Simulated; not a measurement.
# How the geometry moves the gap of LaCuSeO (P4/nmm)

Aim: gaps of LaCuSeO (P4/nmm) at the database cell and after a full relaxation.

Program: an electronic-structure code. Level of theory: r2SCAN, HSE06 and G0W0, plane waves, PAW. Results are calculated unless marked as measured.

**What was measured.**

- Gap 2.82 eV: experimental gap quoted from literature; bulk crystal (quoted in “Optimizing accuracy and efficacy in data-driven materials discovery for the solar production of hydrogen”, 2021, arxiv:2102.01154).

Most raw output is cut from this account.

In doubt: one-shot GW on d or f shells is unsure (steps 6, 7), so the values of those runs are not to be relied on.

## 1. Set-up

It takes space group P4/nmm (No. 129, tetragonal). Conventional cell: a = 4.067 Å, b = 4.067 Å, c = 8.797 Å, α = 90.00°, β = 90.00°, γ = 90.00°. La has 4 O at 2.38 Å and 4 Se at 3.33 Å nearest. Cu has 4 Se at 2.52 Å nearest. Se has 4 Cu at 2.52 Å and 4 La at 3.33 Å nearest. O has 4 La at 2.38 Å nearest. Farther neighbours and most contacts between anions are not listed.

The cell and positions come from the Crystallography Open Database and are kept as given unless a step says otherwise. Spin-orbit coupling is left out unless a step names it.

## 2. r2SCAN bands at the given cell

The cheap functional maps the bands first; the places of the edges decide which points the dearer methods must see.

This step: DFT, r2SCAN, plane waves, PAW; PAW set soft_1.

Input file input.yaml:

```yaml
crystal:
  lattice:
    - [4.06712, 0.0, 0.0]
    - [0.0, 4.06712, 0.0]
    - [0.0, 0.0, 8.7975]
  atoms:
    - { symbol: La, position: [0.5, 0.0, 0.1398] }
    - { symbol: La, position: [0.0, 0.5, 0.8602] }
    - { symbol: Cu, position: [0.5, 0.5, 0.5] }
    - { symbol: Cu, position: [0.0, 0.0, 0.5] }
    - { symbol: Se, position: [0.5, 0.0, 0.6698] }
    - { symbol: Se, position: [0.0, 0.5, 0.3302] }
    - { symbol: O, position: [0.5, 0.5, 0.0] }
    - { symbol: O, position: [0.0, 0.0, 0.0] }
kpoints:
  mp_grid: { grid: [6, 6, 4] }
  band_path:
    path:
      - [[0.0, 0.0, 0.0], [0.0, 0.5, 0.0], [0.5, 0.5, 0.0], [0.0, 0.0, 0.0], [0.0, 0.0, 0.5], [0.0, 0.5, 0.5], [0.5, 0.5, 0.5], [0.0, 0.0, 0.5]]
      - [[0.0, 0.5, 0.0], [0.0, 0.5, 0.5]]
      - [[0.5, 0.5, 0.0], [0.5, 0.5, 0.5]]
    npoints: 10
hamiltonian:
  xc: r2scan
  pseudopotentials: { kind: paw, paw: { folder: soft_1 } }
scf:
  occupations: { method: fermi_dirac, width: 0.02 }
  n_extra_bands: 6
output:
  eigenvalues: true
  forces: true
  stress: true
  write_density: true
  write_potential: true
  elf: true
  volumetric_format: npy
```

Launch:

```sh
dft run input.yaml --threads 3 --pin off --max-ram 92160MiB --backend cuda --events-out ev --progress --plain --runs-dir out --devices 1 --max-vram 13GiB
```

The job ended after 15 s (1 × NVIDIA H100 80GB HBM3 (shared by 6 runs) with 3 threads of AMD EPYC 7R13 (Zen 3), shared host; peak memory 1.3 GiB).

Numbers from this step:

```yaml
pressure: -0.4563 GPa
filled_bands: 52
gap: 1.889 eV
valence_top_at: Γ
conduction_bottom_at: Γ
least_direct_gap: 1.889 eV
```

The gap is direct, at Γ.

## 3. Relaxing cell and ions

Gaps follow bond lengths, so the structure is brought to rest first.

input.yaml, the sections that differ from step 2:

```yaml
kpoints:
  mp_grid: { grid: [6, 6, 4] }
scf:
  occupations: { method: fermi_dirac, width: 0.02 }
relax:
  f_tol: 0.01
  max_steps: 60
  cell: {}
output:
  write_density: true
  write_potential: true
  elf: true
  volumetric_format: npy
# crystal, hamiltonian: as in step 2
```

Wall time 41 s (1 × NVIDIA H100 80GB HBM3 (shared by 6 runs) with 3 threads); peak memory 1.2 GiB.

Step by step:

```csv
step,energy less that of the first step (eV),largest force component (eV/Å),pressure (GPa),volume (Å³)
1,0.0000,0.2243,-0.46,145.52
2,0.0045,0.1368,-0.75,147.19
3,-0.0057,0.0824,-0.42,145.62
4,-0.0066,0.0234,-0.18,145.37
5,-0.0070,0.0083,0.03,145.05
6,-0.0070,0.0021,0.01,145.08
7*,-0.0069,0.0021,0.01,145.08
```

Relaxation steps marked * repeat the geometry before them on a plane-wave basis chosen anew for their cell, so energy and pressure can jump there. Relaxation step 2 was tried and not accepted.

The run keeps the 16 symmetry operations that it works with, so distortions that break them were not tested.

```csv
"conventional cell, symmetrised",before,after,change
a (Å),4.067,4.056,-0.3 %
b (Å),4.067,4.056,-0.3 %
c (Å),8.797,8.817,+0.2 %
volume (Å³/atom),18.19,18.13,-0.3 %
```

The atoms that moved most (Å, as changes of fractional coordinates times the final cell):

| atom | dx | dy | dz | length |
| --- | --- | --- | --- | --- |
| Se5 | 0.000 | 0.000 | -0.025 | 0.025 |
| Se6 | 0.000 | 0.000 | 0.025 | 0.025 |

## 4. r2SCAN at the relaxed cell

Input file input.yaml:

```yaml
crystal:
  lattice:
    - [4.0564142432, 0.0, 0.0]
    - [0.0, 4.0564142432, 0.0]
    - [0.0, 0.0, 8.8167527556]
  atoms:
    - { symbol: La, position: [0.5, 0.0, 0.1403499021] }
    - { symbol: La, position: [0.0, 0.5, 0.8596500979] }
    - { symbol: Cu, position: [0.5, 0.5, 0.5] }
    - { symbol: Cu, position: [0.0, 0.0, 0.5] }
    - { symbol: Se, position: [0.5, 0.0, 0.6669781215] }
    - { symbol: Se, position: [0.0, 0.5, 0.3330218785] }
    - { symbol: O, position: [0.5, 0.5, 0.0] }
    - { symbol: O, position: [0.0, 0.0, 0.0] }
kpoints:
  mp_grid: { grid: [6, 6, 4] }
  band_path:
    path:
      - [[0.0, 0.0, 0.0], [0.0, 0.5, 0.0], [0.5, 0.5, 0.0], [0.0, 0.0, 0.0], [0.0, 0.0, 0.5], [0.0, 0.5, 0.5], [0.5, 0.5, 0.5], [0.0, 0.0, 0.5]]
      - [[0.0, 0.5, 0.0], [0.0, 0.5, 0.5]]
      - [[0.5, 0.5, 0.0], [0.5, 0.5, 0.5]]
    npoints: 10
hamiltonian:
  xc: r2scan
  pseudopotentials: { kind: paw, paw: { folder: soft_1 } }
scf:
  occupations: { method: fermi_dirac, width: 0.02 }
  n_extra_bands: 6
output:
  eigenvalues: true
  forces: true
  stress: true
```

It took 15 s on 1 × NVIDIA H100 80GB HBM3 (shared by 6 runs) with 3 threads; peak memory 1.2 GiB; 27 s of CPU time.

This step gave:

* pressure: 0.009712 GPa
* gap: 1.840 eV
* valence top at: Γ
* conduction bottom at: Γ
* least direct gap: 1.840 eV

The gap is direct, at Γ.

## 5. HSE06 at the relaxed cell

The screened hybrid is the usual rung above semilocal functionals: a quarter of exact exchange, cut off beyond a few ångström.

This step: DFT, HSE06, plane waves, PAW; PAW set soft_1.

Input file input.yaml:

```yaml
crystal:
  lattice:
    - [4.0564142432, 0.0, 0.0]
    - [0.0, 4.0564142432, 0.0]
    - [0.0, 0.0, 8.8167527556]
  atoms:
    - { symbol: La, position: [0.5, 0.0, 0.1403499021] }
    - { symbol: La, position: [0.0, 0.5, 0.8596500979] }
    - { symbol: Cu, position: [0.5, 0.5, 0.5] }
    - { symbol: Cu, position: [0.0, 0.0, 0.5] }
    - { symbol: Se, position: [0.5, 0.0, 0.6669781215] }
    - { symbol: Se, position: [0.0, 0.5, 0.3330218785] }
    - { symbol: O, position: [0.5, 0.5, 0.0] }
    - { symbol: O, position: [0.0, 0.0, 0.0] }
kpoints:
  mp_grid: { grid: [4, 4, 2] }
  band_path:
    path:
      - [0.0, 0.0, 0.0]
      - [0.0, 0.5, 0.0]
      - [0.5, 0.5, 0.0]
      - [0.0, 0.0, 0.5]
      - [0.0, 0.5, 0.5]
      - [0.5, 0.5, 0.5]
    npoints: 1
hamiltonian:
  xc: hse06
  pseudopotentials: { kind: paw, paw: { folder: soft_1 } }
scf:
  occupations: { method: fixed }
  n_extra_bands: 6
output:
  eigenvalues: true
```

Wall time 41 s (1 × NVIDIA H100 80GB HBM3 (shared by 6 runs) with 3 threads); peak memory 1.4 GiB.

This step gave:

- gap: 2.723 eV
- valence top at: Γ
- conduction bottom at: Γ
- least direct gap: 2.723 eV

The gap stands +0.88 eV against r2SCAN.

## 6. G0W0 at the relaxed cell

G0W0 replaces the xc potential by the self-energy, built once from these orbitals. Only a window of levels is corrected, while the sums run over the empty bands that the input names. This step takes PAW set soft_1 files.

This step: G0W0 on r2SCAN, plane waves, PAW; PAW set soft_1.

input.yaml: that of step 5 with these lines changed.

```diff
@@ -16,13 +16,4 @@
   mp_grid: { grid: [4, 4, 2] }
-  band_path:
-    path:
-      - [0.0, 0.0, 0.0]
-      - [0.0, 0.5, 0.0]
-      - [0.5, 0.5, 0.0]
-      - [0.0, 0.0, 0.5]
-      - [0.0, 0.5, 0.5]
-      - [0.5, 0.5, 0.5]
-    npoints: 1
 hamiltonian:
-  xc: hse06
+  xc: r2scan
   pseudopotentials: { kind: paw, paw: { folder: soft_1 } }
@@ -30,4 +21,7 @@
   occupations: { method: fixed }
-  n_extra_bands: 6
-output:
-  eigenvalues: true
+gw:
+  n_empty_bands: 433
+  ecut_chi: 120
+  qp_bands: [v2, c2]
+  qp_kpoints: band_edges
+  screening: { model: contour_deformation }
```

Wall time 46 s (1 × NVIDIA H100 80GB HBM3 (shared by 6 runs) with 3 threads); peak memory 2.2 GiB.

This step gave:

| Quantity | Value |
| --- | --- |
| bands summed | 485 |
| RPA ε∞ on this mesh (eigenvalues) | 6.006, 7.674, 7.674 |
| plane waves in the screening matrix | 427 |
| G0W0 gap on the mesh | 2.425 eV |
| k of the valence top | 0, 0, 0 |
| k of the conduction bottom | 0, 0, 0 |
| starting gap on the mesh | 1.841 eV |
| least direct G0W0 gap on the computed points | 2.425 eV |

The gap on the mesh goes from 1.84 eV to 2.42 eV, a correction of +0.58 eV, though a band edge has moved to another state.

## 7. G0W0 at the given cell

input.yaml, the sections that differ from step 6:

```yaml
crystal:
  lattice:
    - [4.06712, 0.0, 0.0]
    - [0.0, 4.06712, 0.0]
    - [0.0, 0.0, 8.7975]
  atoms:
    - { symbol: La, position: [0.5, 0.0, 0.1398] }
    - { symbol: La, position: [0.0, 0.5, 0.8602] }
    - { symbol: Cu, position: [0.5, 0.5, 0.5] }
    - { symbol: Cu, position: [0.0, 0.0, 0.5] }
    - { symbol: Se, position: [0.5, 0.0, 0.6698] }
    - { symbol: Se, position: [0.0, 0.5, 0.3302] }
    - { symbol: O, position: [0.5, 0.5, 0.0] }
    - { symbol: O, position: [0.0, 0.0, 0.0] }
gw:
  n_empty_bands: 434
  ecut_chi: 120
  qp_bands: [v2, c2]
  qp_kpoints: band_edges
  screening: { model: contour_deformation }
# kpoints, hamiltonian, scf: as in step 6
```

Wall time 36 s (1 × NVIDIA H100 80GB HBM3 (shared by 6 runs) with 3 threads); peak memory 2.1 GiB.

This step gave:

* bands summed: 486
* RPA ε∞ on this mesh (eigenvalues): 6.007, 7.587, 7.587
* plane waves in the screening matrix: 427
* G0W0 gap on the mesh: 2.409 eV
* k of the valence top: 0, 0, 0
* k of the conduction bottom: 0, 0, 0
* starting gap on the mesh: 1.890 eV
* least direct G0W0 gap on the computed points: 2.409 eV

The gap on the mesh goes from 1.89 eV to 2.41 eV, a correction of +0.52 eV, though a band edge has moved to another state.

## 8. Together

G0W0 rows are gaps on the mesh, lowered by the amount that the mesh misses the start's edges, a rough step that assumes the same correction there.

| level | given cell (eV) | relaxed cell (eV) | change (eV) |
| --- | --- | --- | --- |
| r2SCAN | 1.89 | 1.84 | −0.05 |
| HSE06 | - | 2.72 | - |
| G0W0@r2SCAN | 2.41 | 2.42 | +0.02 |

## 9. Outcome

```yaml
volume_change: −0.3 %
r2scan_given_cell: 1.89 eV
r2scan_relaxed_cell: 1.84 eV
hse06_relaxed_cell: 2.72 eV
g0w0_r2scan_relaxed_cell: 2.42 eV
g0w0_r2scan_given_cell: 2.41 eV
known_limits: not at the basis limit; f levels unsure; d shell near the gap, gap tends to lie low; no spin-orbit coupling; coarse k mesh
```

What this shows: Relaxation changes the volume by −0.3 % and the gap by −0.05 eV (r2SCAN) and +0.02 eV (G0W0@r2SCAN). Against experiment, by G0W0@r2SCAN at the given cell: the gap of 2.41 eV lies −0.41 eV from the measured 2.82 eV (kind not stated, quoted 2021). The calculation has static nuclei and no excitons; a measured gap holds zero-point and thermal motion, which mostly lowers it. Bands and cutoff are finite, so the gap is not at the basis limit. The miss can reach some tenths of an eV and take either sign; the mesh is an error of its own. The 4×4×2 mesh is coarse for this cell (its supercell is 16 Å along the shortest edge). The RPA ε∞ on it, from the r2SCAN start, is 6.01 and 7.59; such meshes misread the long-range screening, most where the gap is narrow. Empty 4f levels lie among the conduction bands. Their place in the start is unsure; it enters the screening, and the edge itself where they lie low. A d shell, filled or nearly so, lies near the gap. One-shot GW converges very slowly in bands there, not always from below, and on a semilocal start the gap tends to come out low; starts rich in exact exchange can overshoot instead. The many-body steps are scalar-relativistic: spin-orbit coupling is not in them.

[Paths, hosts, dates, memory and timing lines, banners, echoed tables and standing remarks are left out of the program output.]

[Logs are printed without paths, hosts, clocks, repeated set-up lines and the standing remarks that a program may print on its own settings, such as how far it seeks lower states.]

[Runs of the session that timed out or met a known fault of the program may be left out.]

[Cells called generated may have been cut or substituted from an entry of the Crystallography Open Database or the Materials Project.]

[Hosts, paths, dates, database ids (printed as entryN), source tags and the programs' standing remarks are cut or masked in the printed files.]
